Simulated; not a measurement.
# ScF3 (R-3c): the host for defect calculations, part 3 of 3

Aim: the runs on the perfect crystal ScF3 (R-3c) that a defect calculation needs first.

Plane-wave PAW DFT, LDA; relaxation of the host's cell and atoms (the session's first sound run).

So far: Set-up; Host cell relaxation; Primitive cell on a dense mesh; Self-consistent run; Defect free supercell relaxed from its symmetric sites.

**6. Defect free supercell relaxed from displaced atoms**

This step: plane-wave PAW DFT, LDA; relaxation of the defect-free supercell from random displacements, a test of the host's stability.

pristine.rattled/input.yaml reads:

```yaml
crystal:
  lattice:
    - [5.6186340254, 3.2439198999, 9.1725937609]
    - [-5.6186340254, 3.2439198999, 9.1725937609]
    - [0.0, -6.4878397012, 9.1725937958]
  atoms:
    - { symbol: Sc, position: [0.25, 0.25, 0.25] }
    - { symbol: Sc, position: [0.0, 0.0, 0.0] }
    - { symbol: F, position: [0.3715965122, 0.125, 0.3784034878] }
    - { symbol: F, position: [0.125, 0.3784034878, 0.3715965122] }
    - { symbol: F, position: [0.3784034878, 0.3715965122, 0.125] }
    - { symbol: F, position: [0.1284034878, 0.375, 0.1215965122] }
    - { symbol: F, position: [0.375, 0.1215965122, 0.1284034878] }
    - { symbol: F, position: [0.1215965122, 0.1284034878, 0.375] }
    - { symbol: Sc, position: [0.25, 0.25, 0.75] }
    - { symbol: Sc, position: [0.0, 0.0, 0.5] }
    - { symbol: F, position: [0.3715965122, 0.125, 0.8784034878] }
    - { symbol: F, position: [0.125, 0.3784034878, 0.8715965122] }
    - { symbol: F, position: [0.3784034878, 0.3715965122, 0.625] }
    - { symbol: F, position: [0.1284034878, 0.375, 0.6215965122] }
    - { symbol: F, position: [0.375, 0.1215965122, 0.6284034878] }
    - { symbol: F, position: [0.1215965122, 0.1284034878, 0.875] }
    - { symbol: Sc, position: [0.25, 0.75, 0.25] }
    - { symbol: Sc, position: [0.0, 0.5, 0.0] }
    - { symbol: F, position: [0.3715965122, 0.625, 0.3784034878] }
    - { symbol: F, position: [0.125, 0.8784034878, 0.3715965122] }
    - { symbol: F, position: [0.3784034878, 0.8715965122, 0.125] }
    - { symbol: F, position: [0.1284034878, 0.875, 0.1215965122] }
    - { symbol: F, position: [0.375, 0.6215965122, 0.1284034878] }
    - { symbol: F, position: [0.1215965122, 0.6284034878, 0.375] }
    - { symbol: Sc, position: [0.25, 0.75, 0.75] }
    - { symbol: Sc, position: [0.0, 0.5, 0.5] }
    - { symbol: F, position: [0.3715965122, 0.625, 0.8784034878] }
    - { symbol: F, position: [0.125, 0.8784034878, 0.8715965122] }
    - { symbol: F, position: [0.3784034878, 0.8715965122, 0.625] }
    - { symbol: F, position: [0.1284034878, 0.875, 0.6215965122] }
    - { symbol: F, position: [0.375, 0.6215965122, 0.6284034878] }
    - { symbol: F, position: [0.1215965122, 0.6284034878, 0.875] }
    - { symbol: Sc, position: [0.75, 0.25, 0.25] }
    - { symbol: Sc, position: [0.5, 0.0, 0.0] }
    - { symbol: F, position: [0.8715965122, 0.125, 0.3784034878] }
    - { symbol: F, position: [0.625, 0.3784034878, 0.3715965122] }
    - { symbol: F, position: [0.8784034878, 0.3715965122, 0.125] }
    - { symbol: F, position: [0.6284034878, 0.375, 0.1215965122] }
    - { symbol: F, position: [0.875, 0.1215965122, 0.1284034878] }
    - { symbol: F, position: [0.6215965122, 0.1284034878, 0.375] }
    - { symbol: Sc, position: [0.75, 0.25, 0.75] }
    - { symbol: Sc, position: [0.5, 0.0, 0.5] }
    - { symbol: F, position: [0.8715965122, 0.125, 0.8784034878] }
    - { symbol: F, position: [0.625, 0.3784034878, 0.8715965122] }
    - { symbol: F, position: [0.8784034878, 0.3715965122, 0.625] }
    - { symbol: F, position: [0.6284034878, 0.375, 0.6215965122] }
    - { symbol: F, position: [0.875, 0.1215965122, 0.6284034878] }
    - { symbol: F, position: [0.6215965122, 0.1284034878, 0.875] }
    - { symbol: Sc, position: [0.75, 0.75, 0.25] }
    - { symbol: Sc, position: [0.5, 0.5, 0.0] }
    - { symbol: F, position: [0.8715965122, 0.625, 0.3784034878] }
    - { symbol: F, position: [0.625, 0.8784034878, 0.3715965122] }
    - { symbol: F, position: [0.8784034878, 0.8715965122, 0.125] }
    - { symbol: F, position: [0.6284034878, 0.875, 0.1215965122] }
    - { symbol: F, position: [0.875, 0.6215965122, 0.1284034878] }
    - { symbol: F, position: [0.6215965122, 0.6284034878, 0.375] }
    - { symbol: Sc, position: [0.75, 0.75, 0.75] }
    - { symbol: Sc, position: [0.5, 0.5, 0.5] }
    - { symbol: F, position: [0.8715965122, 0.625, 0.8784034878] }
    - { symbol: F, position: [0.625, 0.8784034878, 0.8715965122] }
    - { symbol: F, position: [0.8784034878, 0.8715965122, 0.625] }
    - { symbol: F, position: [0.6284034878, 0.875, 0.6215965122] }
    - { symbol: F, position: [0.875, 0.6215965122, 0.6284034878] }
    - { symbol: F, position: [0.6215965122, 0.6284034878, 0.875] }
basis:
  ecutwfc: 420
  xc_grid: 2
hamiltonian:
  xc: lda
kpoints:
  mp_grid: { grid: [1, 1, 1] }
scf:
  occupations: { method: fermi_dirac, width: 0.01 }
  max_iter: 80
output:
  forces: true
relax:
  f_tol: 0.01
  max_steps: 120
  random_displacement: { amplitude: 0.08, seed: 7814 }
checkpoint:
  write: "../pristine.rattled.run"
  compress: false
  write_wavefunctions: false
  write_every: 100000
```

Launch:

```bash
$ dft run input.yaml --threads 4 --pin off --max-ram 7536MiB --backend cpu --events-out ev --progress --plain --runs-dir out
```

Numbers of over 12 decimals in the logs are rounded to 6 here.

The log of the run:

```text
[...]
Crystal: 64 atoms, lattice volume = 1003.100 Å³
Basis set: ecut = 420 eV, 19603 PW (Γ), exchange–correlation on 160×160×160 points (8 copies of the dense FFT grid, shifted against one another)
Bands: 320, of which v1, the nominal top of the filled ones, is band 256 counted from 1 (255 counted from 0)
Symmetry: 1 space group operations
k-points: 1
[...]
SCF iter   1: F=—  HF=-71643.313799 eV  |F-HF|=—  |Δ(HF+E_count)|=         —  Δρ=1.81e-2  dr2=2.35e0  ethr=1.77e-3  ⟨swp⟩=4.0  Hψ=1117  notcnv=0  defer=15
[...]
SCF iter   7: F=-71642.657218 eV  HF=-71642.657217 eV  |F-HF|=1.37e-6  |Δ(HF+E_count)|=   2.16e-5  Δρ=9.51e-6  dr2=1.24e-6  ethr=4.88e-10  ⟨swp⟩=4.0  Hψ=871  notcnv=0
SCF 1 converged in 7 iterations: F = -71642.657218 eV  dr2 = 1.24e-6
[...]
relax step   1: F+E_penalty+E_count = -71642.65721843 eV  Δ(F+E_penalty+E_count) = +0.000e0 eV  max|allowed force component| = 3.039e0 eV/Å  Δτ_max = 0.0000 Å  (7 SCF iters, dr2 threshold 2.50e-6 eV, accepted)
[...]
relax step   2: F+E_penalty+E_count = -71644.19056597 eV  Δ(F+E_penalty+E_count) = -1.533e0 eV  max|allowed force component| = 1.631e0 eV/Å  Δτ_max = 0.0612 Å  (6 SCF iters, dr2 threshold 1.00e-4 eV, accepted)
relax step   3: F+E_penalty+E_count = -71644.75105661 eV  Δ(F+E_penalty+E_count) = -5.605e-1 eV  max|allowed force component| = 2.888e-2 eV/Å  Δτ_max = 0.0682 Å  (6 SCF iters, dr2 threshold 1.00e-4 eV, accepted)
relax step   4: F+E_penalty+E_count = -71644.75105792 eV  Δ(F+E_penalty+E_count) = -1.311e-6 eV  max|allowed force component| = 2.883e-2 eV/Å  Δτ_max = 0.0000 Å  (4 SCF iters, accepted)
SCF iter   1: F=—  HF=-71644.751264 eV  |F-HF|=—  |Δ(HF+E_count)|=         —  Δρ=9.40e-4  dr2=2.99e-3  ethr=2.34e-5  ⟨swp⟩=2.0  Hψ=532  notcnv=0  defer=58
[...]
SCF iter   6: F=-71644.752847 eV  HF=-71644.752847 eV  |F-HF|=2.77e-8  |Δ(HF+E_count)|=   1.63e-7  Δρ=2.02e-6  dr2=3.70e-8  ethr=1.95e-11  ⟨swp⟩=3.0  Hψ=836  notcnv=0
SCF 5 converged in 6 iterations: F = -71644.752847 eV  dr2 = 3.70e-8
relax step   5: F+E_penalty+E_count = -71644.75284694 eV  Δ(F+E_penalty+E_count) = -1.789e-3 eV  max|allowed force component| = 1.736e-3 eV/Å  Δτ_max = 0.0174 Å  (6 SCF iters, accepted)
SCF converged after 6 iterations
Free energy (F): -71644.752847 eV
[...]
Internal energy: -71644.752847 eV  (E = F + TS)
E sigma→0 (E₀):  -71644.752847 eV
Fermi energy:    2.806793 eV
[...]
--- Forces (eV/Å), atoms counted from 1 ---
  atom   1  Sc    -0.00013447     0.00008651    -0.00002439
  atom   2  Sc     0.00015534    -0.00006987    -0.00001833
  atom   3  F     -0.00080388    -0.00106372    -0.00037381
  atom   4  F     -0.00027559     0.00024866     0.00063250
  atom   5  F      0.00102618     0.00010384     0.00010078
  atom   6  F     -0.00042847     0.00100909     0.00077908
  atom   7  F     -0.00005815    -0.00043405     0.00022896
  atom   8  F     -0.00110796     0.00082816    -0.00066465
  atom   9  Sc    -0.00029843    -0.00011210     0.00002897
  atom  10  Sc    -0.00000841     0.00007698     0.00008637
  atom  11  F     -0.00064815    -0.00079897     0.00052992
  atom  12  F     -0.00054623     0.00030613    -0.00002755
  atom  13  F      0.00082586    -0.00036265     0.00066944
  atom  14  F      0.00073011     0.00123451     0.00039363
  atom  15  F      0.00060956    -0.00081752     0.00059106
  atom  16  F     -0.00056409    -0.00023544     0.00020081
  atom  17  Sc     0.00009259    -0.00005062    -0.00014556
  atom  18  Sc    -0.00029158    -0.00020678    -0.00005955
  atom  19  F     -0.00006149    -0.00135447    -0.00030979
  atom  20  F      0.00003556     0.00098104     0.00020354
  atom  21  F      0.00070157     0.00010486    -0.00043296
  atom  22  F      0.00074696     0.00075758    -0.00054370
  atom  23  F      0.00101573    -0.00110864     0.00031713
  atom  24  F     -0.00173573     0.00017129    -0.00032608
  atom  25  Sc     0.00008697    -0.00007444    -0.00023964
  atom  26  Sc    -0.00004978    -0.00009769     0.00007562
  atom  27  F     -0.00102839    -0.00052323     0.00099658
  atom  28  F     -0.00070287     0.00102909    -0.00045437
  atom  29  F      0.00078904    -0.00017374    -0.00011273
  atom  30  F      0.00058636     0.00115723    -0.00016386
  atom  31  F      0.00089098    -0.00044291     0.00058958
  atom  32  F     -0.00039343    -0.00009571    -0.00025317
  atom  33  Sc     0.00003983    -0.00014227    -0.00017435
  atom  34  Sc    -0.00004323    -0.00013104     0.00008643
  atom  35  F      0.00022431    -0.00058170    -0.00100628
  atom  36  F      0.00036919     0.00038932     0.00048412
  atom  37  F      0.00128168    -0.00040337    -0.00003898
  atom  38  F      0.00016947     0.00005907     0.00005481
  atom  39  F      0.00028885    -0.00072158    -0.00064923
  atom  40  F     -0.00084921    -0.00074132     0.00029385
[...]
atom  53  F      0.00032884     0.00052945    -0.00067262
  atom  54  F      0.00019277     0.00033465    -0.00029807
  atom  55  F     -0.00028469    -0.00055860    -0.00033705
  atom  56  F     -0.00129070     0.00024895    -0.00033830
  atom  57  Sc    -0.00020601     0.00011618     0.00021637
  atom  58  Sc     0.00000697    -0.00002775    -0.00023189
  atom  59  F     -0.00050198    -0.00035915     0.00004930
  atom  60  F     -0.00088378     0.00072172    -0.00022965
  atom  61  F      0.00100422     0.00012385     0.00015262
  atom  62  F      0.00084027     0.00029422    -0.00088206
  atom  63  F      0.00057052    -0.00105789     0.00039055
  atom  64  F      0.00025275    -0.00039221     0.00063419
  max |Σ_I F_I| component: 3.45e-5 eV/Å
--- Relaxed structure (5 steps of the walk, 5 accepted, 0 SCFs on fresh bases) ---
  F+E_penalty+E_count = -71644.75284694 eV   max|allowed force component| = 1.736e-3 eV/Å
  atoms:
    - { symbol: Sc, position: [0.250259, 0.250987, 0.250126] }
    - { symbol: Sc, position: [0.000221, 0.001040, 0.000171] }
    - { symbol: F, position: [0.371158, 0.126406, 0.379226] }
    - { symbol: F, position: [0.124401, 0.379798, 0.371313] }
    - { symbol: F, position: [0.378591, 0.372662, 0.125557] }
    - { symbol: F, position: [0.129471, 0.375478, 0.120914] }
    - { symbol: F, position: [0.376053, 0.122172, 0.128945] }
    - { symbol: F, position: [0.121910, 0.129333, 0.374843] }
    - { symbol: Sc, position: [0.250276, 0.250979, 0.750112] }
    - { symbol: Sc, position: [0.000182, 0.001060, 0.500174] }
    - { symbol: F, position: [0.371069, 0.126233, 0.879321] }
    - { symbol: F, position: [0.125485, 0.380712, 0.870380] }
    - { symbol: F, position: [0.379604, 0.371650, 0.624585] }
    - { symbol: F, position: [0.129418, 0.375616, 0.620968] }
    - { symbol: F, position: [0.375074, 0.121357, 0.629740] }
    - { symbol: F, position: [0.120833, 0.130426, 0.875547] }
    - { symbol: Sc, position: [0.250208, 0.751051, 0.250169] }
    - { symbol: Sc, position: [0.000294, 0.501004, 8.847506648851367e-5] }
    - { symbol: F, position: [0.371587, 0.625903, 0.378778] }
    - { symbol: F, position: [0.124867, 0.879268, 0.371964] }
    - { symbol: F, position: [0.378686, 0.872574, 0.125667] }
    - { symbol: F, position: [0.128885, 0.876357, 0.121504] }
    - { symbol: F, position: [0.375408, 0.622926, 0.128276] }
    - { symbol: F, position: [0.121926, 0.629322, 0.374726] }
    - { symbol: Sc, position: [0.250220, 0.751065, 0.750130] }
    - { symbol: Sc, position: [0.000262, 0.500975, 0.500139] }
    - { symbol: F, position: [0.371602, 0.625750, 0.878730] }
    - { symbol: F, position: [0.125984, 0.880143, 0.871061] }
    - { symbol: F, position: [0.379579, 0.871709, 0.624596] }
    - { symbol: F, position: [0.128779, 0.876217, 0.621585] }
    - { symbol: F, position: [0.374443, 0.621923, 0.629260] }
    - { symbol: F, position: [0.120875, 0.630403, 0.875675] }
    - { symbol: Sc, position: [0.750224, 0.251092, 0.250112] }
    - { symbol: Sc, position: [0.500269, 0.000979, 0.000144] }
    - { symbol: F, position: [0.871527, 0.126092, 0.378820] }
    - { symbol: F, position: [0.625802, 0.380274, 0.370918] }
    - { symbol: F, position: [0.879514, 0.371794, 0.124551] }
    - { symbol: F, position: [0.628897, 0.376249, 0.121429] }
    - { symbol: F, position: [0.874627, 0.121922, 0.129290] }
    - { symbol: F, position: [0.620991, 0.130322, 0.375545] }
    - { symbol: Sc, position: [0.750197, 0.251031, 0.750185] }
    - { symbol: Sc, position: [0.500288, 0.001014, 0.500085] }
    - { symbol: F, position: [0.871401, 0.125702, 0.878998] }
    - { symbol: F, position: [0.625024, 0.379302, 0.871898] }
    - { symbol: F, position: [0.878710, 0.372517, 0.625625] }
    - { symbol: F, position: [0.628870, 0.376221, 0.621495] }
    - { symbol: F, position: [0.875446, 0.122752, 0.628479] }
    - { symbol: F, position: [0.621667, 0.129563, 0.874714] }
    - { symbol: Sc, position: [0.750297, 0.750970, 0.250130] }
    - { symbol: Sc, position: [0.500195, 0.501064, 0.000135] }
    - { symbol: F, position: [0.871026, 0.626346, 0.379392] }
    - { symbol: F, position: [0.625372, 0.880617, 0.370489] }
    - { symbol: F, position: [0.879673, 0.871591, 0.124817] }
    - { symbol: F, position: [0.629585, 0.875660, 0.120847] }
    - { symbol: F, position: [0.875226, 0.621261, 0.129839] }
    - { symbol: F, position: [0.620967, 0.630299, 0.375628] }
    - { symbol: Sc, position: [0.750248, 0.751005, 0.750121] }
    - { symbol: Sc, position: [0.500218, 0.501042, 0.500146] }
    - { symbol: F, position: [0.871085, 0.626306, 0.879291] }
    - { symbol: F, position: [0.624537, 0.879700, 0.871432] }
    - { symbol: F, position: [0.878592, 0.872657, 0.625561] }
    - { symbol: F, position: [0.629442, 0.875800, 0.620920] }
    - { symbol: F, position: [0.876013, 0.622282, 0.628844] }
    - { symbol: F, position: [0.621708, 0.629556, 0.874607] }
```

Wall time 12 s (4 threads of Intel Xeon 6975P-C (Granite Rapids), shared host); peak memory 1.2 GiB; 42 s of CPU time.

Step by step:

| step | energy less that of the first step (eV) | largest force component (eV/Å) |
| --- | --- | --- |
| 1 | 0.0000 | 3.0395 |
| 2 | -1.5333 | 1.6312 |
| 3 | -2.0938 | 0.0289 |
| 4 | -2.0938 | 0.0288 |
| 5 | -2.0956 | 0.0017 |

The atoms that moved most (Å, from the sites as typed, ahead of the random displacement, the mean shift of all atoms taken out):

| atom | dx | dy | dz | length |
| --- | --- | --- | --- | --- |
| F12 | -0.006 | 0.014 | 0.002 | 0.015 |
| F55 | 0.008 | -0.013 | -0.001 | 0.015 |
| F15 | 0.006 | -0.012 | -0.002 | 0.014 |
| F52 | -0.006 | 0.012 | 0.001 | 0.014 |
| F13 | 0.011 | 0.004 | -0.005 | 0.013 |
| F32 | -0.011 | -0.003 | 0.005 | 0.012 |
| F16 | -0.011 | -0.003 | 0.004 | 0.012 |
| F53 | 0.012 | 0.002 | -0.003 | 0.012 |

The relaxation ends 33 meV an atom lower than the displaced start, with a largest force component of 0.0017 eV/Å.

**7. Summary of results**

- primitive cell vectors, lengths: 5.618, 5.618, 5.618 Å
- supercell relaxed in its symmetry less the displaced and relaxed one: 0.000 eV
- energy an atom at the zone centre alone less that on the dense mesh: 0.002 eV

What this shows: Step 2: The cell shrank by 4.3 % in volume. Step 2: From the first step to the last the energy fell by 0.102 eV, across changes of basis, and the largest move was 0.09 Å (F8 and 5 other atoms alike). Step 6: The energy fell by 2.096 eV from the randomly displaced start; against the sites as typed, F12 ends farthest off, by 0.02 Å, once the mean shift is taken out. The displaced cell ends within 0.01 eV of the symmetric one relaxed in its symmetry, so no lower structure shows in this supercell. All at zero temperature.

[Logs are printed without paths, hosts, clocks, repeated set-up lines and the standing remarks that a program may print on its own settings, such as how far it seeks lower states.]

[Hosts, paths, dates, database ids (printed as entryN), source tags and the programs' standing remarks are cut or masked in the printed files.]

[Runs of the host that timed out are not shown.]

[For some hosts the program warned that the k-mesh of the response run may be too coarse for force constants and the static dielectric constant; such warnings are not always shown.]
